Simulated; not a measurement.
# Charge state 0 of V_F in MgF2 (P4_2/mnm)

Wanted: the geometry of V_F at charge 0 in MgF2 (P4_2/mnm), and the states that it brings. We take a cell of 72 host atoms with 1 F taken out.

Main program and level: unnamed code; plane-wave PAW DFT, PBEsol and r2SCAN; relaxation and single points of a defect supercell.

This is a report of a sequence of runs, with most program output left out.

### 1. The structure

The cell holds 71 atoms: 24 Mg and 47 F. Its edges and angles: a = 9.279 Å, b = 9.279 Å, c = 9.191 Å, α = 90.0°, β = 90.0°, γ = 90.0°. It derives from MgF2 (space group P4_2/mnm). Nearest the centre at fractional (0.402, 0.598, 0.500): Mg25 at 1.99 Å, Mg61 at 2.00 Å, Mg67 at 2.00 Å, F47 at 2.58 Å, F70 at 2.82 Å, F64 at 2.82 Å, F9 at 2.82 Å, F15 at 2.82 Å.

Screening for the image-charge correction: ε∞ = (2.03, 2.03, 2.06), ε0 = (5.73, 5.73, 4.84), from a response run on this crystal (DFPT, PBEsol) at that run's own cell.

The cell's shortest repeat is 9.2 Å.

The total moment is held at 1 μB.

### 2. Geometry, PBEsol

Each atom starts 0.05 Å or so off its site in a random direction: a symmetric start keeps its symmetry, and would miss off-centre moves and Jahn–Teller distortions. Forces are taken at one point at (¼, ¼, ¼). The electron count is odd, so at least one spin is unpaired; this run locks the moment at 1 μB.

File q0_M1.relax/input.yaml:

```yaml
crystal:
  lattice:
    - [9.27873723, 0.0, 0.0]
    - [0.0, 9.27873723, 0.0]
    - [0.0, 0.0, 9.19092355]
  atoms:
    - { symbol: Mg, position: [0.25, 0.25, 0.16666667] }
    - { symbol: Mg, position: [0.0, 0.0, 0.0] }
    - { symbol: F, position: [0.34826869, 0.34826869, 0.0] }
    - { symbol: F, position: [0.40173131, 0.09826869, 0.16666667] }
    - { symbol: F, position: [0.15173131, 0.15173131, 0.0] }
    - { symbol: F, position: [0.09826869, 0.40173131, 0.16666667] }
    - { symbol: Mg, position: [0.25, 0.25, 0.5] }
    - { symbol: Mg, position: [0.0, 0.0, 0.33333333] }
    - { symbol: F, position: [0.34826869, 0.34826869, 0.33333333] }
    - { symbol: F, position: [0.40173131, 0.09826869, 0.5] }
    - { symbol: F, position: [0.15173131, 0.15173131, 0.33333333] }
    - { symbol: F, position: [0.09826869, 0.40173131, 0.5] }
    - { symbol: Mg, position: [0.25, 0.25, 0.83333333] }
    - { symbol: Mg, position: [0.0, 0.0, 0.66666667] }
    - { symbol: F, position: [0.34826869, 0.34826869, 0.66666667] }
    - { symbol: F, position: [0.40173131, 0.09826869, 0.83333333] }
    - { symbol: F, position: [0.15173131, 0.15173131, 0.66666667] }
    - { symbol: F, position: [0.09826869, 0.40173131, 0.83333333] }
    - { symbol: Mg, position: [0.25, 0.75, 0.16666667] }
    - { symbol: Mg, position: [0.0, 0.5, 0.0] }
    - { symbol: F, position: [0.34826869, 0.84826869, 0.0] }
    - { symbol: F, position: [0.40173131, 0.59826869, 0.16666667] }
    - { symbol: F, position: [0.15173131, 0.65173131, 0.0] }
    - { symbol: F, position: [0.09826869, 0.90173131, 0.16666667] }
    - { symbol: Mg, position: [0.25, 0.75, 0.5] }
    - { symbol: Mg, position: [0.0, 0.5, 0.33333333] }
    - { symbol: F, position: [0.34826869, 0.84826869, 0.33333333] }
    - { symbol: F, position: [0.15173131, 0.65173131, 0.33333333] }
    - { symbol: F, position: [0.09826869, 0.90173131, 0.5] }
    - { symbol: Mg, position: [0.25, 0.75, 0.83333333] }
    - { symbol: Mg, position: [0.0, 0.5, 0.66666667] }
    - { symbol: F, position: [0.34826869, 0.84826869, 0.66666667] }
    - { symbol: F, position: [0.40173131, 0.59826869, 0.83333333] }
    - { symbol: F, position: [0.15173131, 0.65173131, 0.66666667] }
    - { symbol: F, position: [0.09826869, 0.90173131, 0.83333333] }
    - { symbol: Mg, position: [0.75, 0.25, 0.16666667] }
    - { symbol: Mg, position: [0.5, 0.0, 0.0] }
    - { symbol: F, position: [0.84826869, 0.34826869, 0.0] }
    - { symbol: F, position: [0.90173131, 0.09826869, 0.16666667] }
    - { symbol: F, position: [0.65173131, 0.15173131, 0.0] }
    - { symbol: F, position: [0.59826869, 0.40173131, 0.16666667] }
    - { symbol: Mg, position: [0.75, 0.25, 0.5] }
    - { symbol: Mg, position: [0.5, 0.0, 0.33333333] }
    - { symbol: F, position: [0.84826869, 0.34826869, 0.33333333] }
    - { symbol: F, position: [0.90173131, 0.09826869, 0.5] }
    - { symbol: F, position: [0.65173131, 0.15173131, 0.33333333] }
    - { symbol: F, position: [0.59826869, 0.40173131, 0.5] }
    - { symbol: Mg, position: [0.75, 0.25, 0.83333333] }
    - { symbol: Mg, position: [0.5, 0.0, 0.66666667] }
    - { symbol: F, position: [0.84826869, 0.34826869, 0.66666667] }
    - { symbol: F, position: [0.90173131, 0.09826869, 0.83333333] }
    - { symbol: F, position: [0.65173131, 0.15173131, 0.66666667] }
    - { symbol: F, position: [0.59826869, 0.40173131, 0.83333333] }
    - { symbol: Mg, position: [0.75, 0.75, 0.16666667] }
    - { symbol: Mg, position: [0.5, 0.5, 0.0] }
    - { symbol: F, position: [0.84826869, 0.84826869, 0.0] }
    - { symbol: F, position: [0.90173131, 0.59826869, 0.16666667] }
    - { symbol: F, position: [0.65173131, 0.65173131, 0.0] }
    - { symbol: F, position: [0.59826869, 0.90173131, 0.16666667] }
    - { symbol: Mg, position: [0.75, 0.75, 0.5] }
    - { symbol: Mg, position: [0.5, 0.5, 0.33333333] }
    - { symbol: F, position: [0.84826869, 0.84826869, 0.33333333] }
    - { symbol: F, position: [0.90173131, 0.59826869, 0.5] }
    - { symbol: F, position: [0.65173131, 0.65173131, 0.33333333] }
    - { symbol: F, position: [0.59826869, 0.90173131, 0.5] }
    - { symbol: Mg, position: [0.75, 0.75, 0.83333333] }
    - { symbol: Mg, position: [0.5, 0.5, 0.66666667] }
    - { symbol: F, position: [0.84826869, 0.84826869, 0.66666667] }
    - { symbol: F, position: [0.90173131, 0.59826869, 0.83333333] }
    - { symbol: F, position: [0.65173131, 0.65173131, 0.66666667] }
    - { symbol: F, position: [0.59826869, 0.90173131, 0.83333333] }
  host:
    repeats: [2, 2, 3]
    atoms:
      - { symbol: Mg, position: [0.5, 0.5, 0.5] }
      - { symbol: Mg, position: [0.0, 0.0, 0.0] }
      - { symbol: F, position: [0.69653738, 0.69653738, 0.0] }
      - { symbol: F, position: [0.80346262, 0.19653738, 0.5] }
      - { symbol: F, position: [0.30346262, 0.30346262, 0.0] }
      - { symbol: F, position: [0.19653738, 0.80346262, 0.5] }
basis:
  ecutwfc: 420
  xc_grid: 2
hamiltonian:
  xc: pbesol
  pseudopotentials: { kind: paw, paw: { folder: soft_1 }, xc_functional: pbe }
kpoints:
  mp_grid: { grid: [1, 1, 1], shift: [0.25, 0.25, 0.25] }
magnetization:
  spin_polarized: true
  initial_magnetization: 1
  spin_locking: { lock_magnetization: hard }
scf:
  occupations: { method: fixed }
  max_iter: 100
output:
  forces: true
  charged_corrections:
    epsilon: [2.03, 2.03, 2.06]
    static_epsilon: [5.73, 5.73, 4.84]
    defect_position: [0.401731, 0.598269, 0.5]
relax:
  f_tol: 0.02
  max_steps: 80
  random_displacement: { amplitude: 0.05, seed: 1044 }
checkpoint:
  write: "../q0_M1.relax.run"
  compress: false
  write_wavefunctions: true
  write_every: 100000
```

Run with:

```bash
> dft run input.yaml --threads 4 --pin off --max-ram 7536MiB --backend cpu --events-out ev --progress --plain --runs-dir out
```

Run time: 2.1 min. Hardware: 4 threads of Arm Neoverse V1, shared host; peak memory 3.1 GiB; 8 min of CPU time.

Relaxation path:

```tsv
step	energy less that of the first step (eV)	largest force component (eV/Å)
1	0.0000	0.9344
2	-0.3784	0.6785
3	-0.7651	0.0159
4	-0.7651	0.0159
```

The atoms that moved most (Å, from the sites as typed, ahead of the random displacement, the mean shift of all atoms taken out):

```tsv
atom	dx	dy	dz	length
F47	-0.014	0.016	0.000	0.022
F65	0.010	0.014	0.000	0.017
Mg61	0.003	-0.002	-0.017	0.017
F22	-0.001	-0.004	-0.016	0.016
F12	-0.012	-0.010	0.000	0.015
F33	0.001	0.000	0.015	0.015
Mg67	0.000	0.000	0.015	0.015
F28	0.006	-0.010	0.004	0.012
```

The largest force component ends at 0.0159 eV/Å, within the tolerance of 0.02 eV/Å. The energy fell by 0.77 eV, counted from the randomly displaced start.

The atoms nearest to the centre after the run:

```tsv
atom	distance (Å)
Mg25	1.988
Mg67	2.015
Mg61	2.017
F47	2.558
F28	2.812
F27	2.816
F34	2.818
F9	2.820
F15	2.821
F32	2.822
F64	2.824
F70	2.825
```

### 3. Levels and charges at this geometry

Defect states can disperse in a cell of this size, so the energy is taken again at a 2×2×2 shifted mesh, on the relaxed structure. This run also reports how far each state near the gap is spread, and the spin density at the nuclei.

The sampling is now a 2×2×2 shifted mesh.

File q0_M1.point/input.yaml:

```yaml
crystal:
  checkpoint: "../q0_M1.relax.run"
  host: checkpoint
basis:
  ecutwfc: 420
  xc_grid: 2
hamiltonian:
  xc: pbesol
  pseudopotentials: { kind: paw, paw: { folder: soft_1 }, xc_functional: pbe }
kpoints:
  mp_grid: { grid: [2, 2, 2], shift: [0.5, 0.5, 0.5] }
magnetization:
  spin_polarized: true
  initial_magnetization: 1
  spin_locking: { lock_magnetization: hard }
scf:
  occupations: { method: fermi_dirac, width: 0.01 }
  max_iter: 100
output:
  forces: true
  eigenvalues: true
  charged_corrections:
    epsilon: [2.03, 2.03, 2.06]
    static_epsilon: [5.73, 5.73, 4.84]
    defect_position: [0.401731, 0.598269, 0.5]
  eigenstates: { localisation: true }
  populations: true
  efg: {}
checkpoint:
  read: "../q0_M1.relax.run"
  write: "../q0_M1.point.run"
  compress: false
  write_wavefunctions: false
  write_every: 100000
```

The job ended after 3.7 min (4 threads; peak memory 5.2 GiB; 14 min of CPU time).

Under PBEsol at a 2×2×2 shifted mesh the largest force component on this structure is 0.02 eV/Å.

States next to the filling edge at the first k-point, on the run's own zero (eigenstates.tsv). The participation number counts the atoms that a state is spread over, of 71; bands count from 0.

```tsv
spin	band	energy (eV)	occupation	participation	largest share on	share
down	278	1.719	1.00	30.1	F65	0.07
down	279	1.730	1.00	33.5	F17	0.05
down	280	1.779	1.00	29.0	F71	0.07
down	281	1.794	1.00	36.2	F4	0.04
down	282	1.805	1.00	33.6	F17	0.05
down	283	1.999	1.00	46.2	F71	0.03
down	284	8.733	0.00	13.7	Mg25	0.15
down	285	9.956	0.00	60.1	Mg67	0.04
down	286	10.729	0.00	57.5	F47	0.03
down	287	10.791	0.00	56.1	F33	0.03
down	288	11.325	0.00	49.1	F6	0.04
up	279	1.726	1.00	32.7	F17	0.05
up	280	1.775	1.00	28.7	F71	0.07
up	281	1.789	1.00	35.5	F4	0.05
up	282	1.801	1.00	33.0	F17	0.06
up	283	1.995	1.00	45.9	F45	0.03
up	284	7.272	1.00	7.8	Mg25	0.20
up	285	9.775	0.00	68.0	F39	0.02
up	286	10.660	0.00	52.9	Mg25	0.05
up	287	10.696	0.00	50.3	Mg67	0.04
up	288	11.222	0.00	49.3	F6	0.04
up	289	11.631	0.00	37.9	Mg61	0.07
```

Under PBEsol at the first k-point of a 2×2×2 shifted mesh, the highest filled state is spin up, spread over 8 of 71 atoms, and the lowest empty one, 1.46 eV above it, is spin down, spread over 14 of 71 atoms.

Valence electrons by atom (Löwdin), nearest atoms first, with the excess over far atoms of the same element, which can also hold differences between inequivalent host sites (the log counts sites from 0):

```tsv
atom	distance from the centre (Å)	electrons	excess
Mg25	1.99	8.510	0.165
Mg67	2.01	8.496	0.152
Mg61	2.02	8.495	0.150
F47	2.56	7.779	0.002
F28	2.81	7.778	0.002
F27	2.82	7.778	0.002
F34	2.82	7.778	0.002
F9	2.82	7.779	0.002
```

The atoms' spheres hold 0.18 of the 1 μB, none over 0.02 μB.

Isotropic hyperfine couplings from the contact spin densities (Fermi contact term with core polarisation, no dipolar part), the largest:

```tsv
atom	isotope	distance from the centre (Å)	contact spin density (e/Å³)	A (MHz)
F47	19F	2.56	0.617	384.8
F70	19F	2.83	0.330	205.7
F15	19F	2.82	0.330	205.7
F64	19F	2.82	0.329	205.0
F9	19F	2.82	0.328	204.8
F27	19F	2.82	0.312	194.3
F28	19F	2.81	0.311	194.2
F34	19F	2.82	0.311	194.2
F32	19F	2.82	0.310	193.5
F33	19F	3.08	0.204	127.3
```

### 4. Single point on the relaxed structure, r2SCAN

r2SCAN on the same structure is run to see how far the result rests on the functional, though not on the errors that semilocal functionals share; the sampling changes too, to one point at (¼, ¼, ¼), so differences hold both changes.

The sampling is now one point at (¼, ¼, ¼).

File q0_M1.r2scan/input.yaml:

```yaml
crystal:
  checkpoint: "../q0_M1.relax.run"
  host: checkpoint
basis:
  ecutwfc: 500
  xc_grid: 2
hamiltonian:
  xc: r2scan
  pseudopotentials: { kind: paw, paw: { folder: soft_1 } }
kpoints:
  mp_grid: { grid: [1, 1, 1], shift: [0.25, 0.25, 0.25] }
magnetization:
  spin_polarized: true
  initial_magnetization: 1
  spin_locking: { lock_magnetization: hard }
scf:
  occupations: { method: fermi_dirac, width: 0.01 }
  max_iter: 100
output:
  forces: true
  eigenvalues: true
  charged_corrections:
    epsilon: [2.03, 2.03, 2.06]
    static_epsilon: [5.73, 5.73, 4.84]
    defect_position: [0.401731, 0.598269, 0.5]
checkpoint:
  write: "../q0_M1.r2scan.run"
  compress: false
  write_wavefunctions: false
  write_every: 100000
```

Run time: 2.1 min. Hardware: 4 threads; peak memory 3.7 GiB; 8.3 min of CPU time.

Under r2SCAN at one point at (¼, ¼, ¼) the largest force component on this structure is 0.05 eV/Å. Filled and empty levels lie 1.79 eV apart, against 1.46 eV under PBEsol at the same k-points.

The atoms' spheres hold 0.19 of the 1 μB, none over 0.02 μB.

From the caveats of place-levels on the PBEsol run of this state at a 2×2×2 shifted mesh, each cut to its opening words:

- charge 0 (1 μB): flagged: stability check not made

### 5. Outcome

* charge: 0
* total moment: 1.00 μB, locked in the input
* energy gained in the first finished relaxation of this state as set up: 0.77 eV, from the randomly displaced start
* largest displacement from the ideal sites (PBEsol): 0.02 Å
* atoms nearest to the centre (PBEsol): Mg 1.99, Mg 2.01, Mg 2.02, F 2.56, F 2.81, F 2.82, F 2.82, F 2.82, F 2.82, F 2.82, F 2.82, F 2.83 Å
* highest filled state at the first k-point: spin up, spread over 8 of 71 atoms
* lowest empty state at the first k-point: 1.46 eV above it, spin down, spread over 14 of 71 atoms
* largest contact hyperfine coupling: 385 MHz (19F, F47)

What this shows: At charge 0 the cell relaxes by 0.77 eV from its start (a figure that depends in part on that start) in its first finished relaxation; after the last one (PBEsol) atoms stand up to 0.02 Å from the ideal sites; at the first k-point the highest filled state is spread over 8 of 71 atoms and the lowest empty one lies 1.46 eV above it. place-levels (PBEsol) holds charge 0 at 1 μB, and puts (+1/0) at 5.30 eV and (0/−1) at 6.32 eV above the valence top, with a gap of 6.89 eV. The energy fell by 0.765 eV from the randomly displaced start; against the sites as typed, F47 ends farthest off, by 0.02 Å, once the mean shift is taken out. What this leaves open: PBEsol makes the gap too small and tends to spread out bound carriers.

[Logs are printed without paths, hosts, clocks, repeated set-up lines and the standing remarks that a program may print on its own settings, such as how far it seeks lower states.]

[Hosts, paths, dates, database ids (printed as entryN), source tags and the programs' standing remarks are cut or masked in the printed files.]

[A defect's name tells the site on which it was built; relaxed atoms can leave that site.]

[For some hosts the program warned that the k-mesh of the response run may be too coarse for force constants and the static dielectric constant; such warnings are not shown here.]
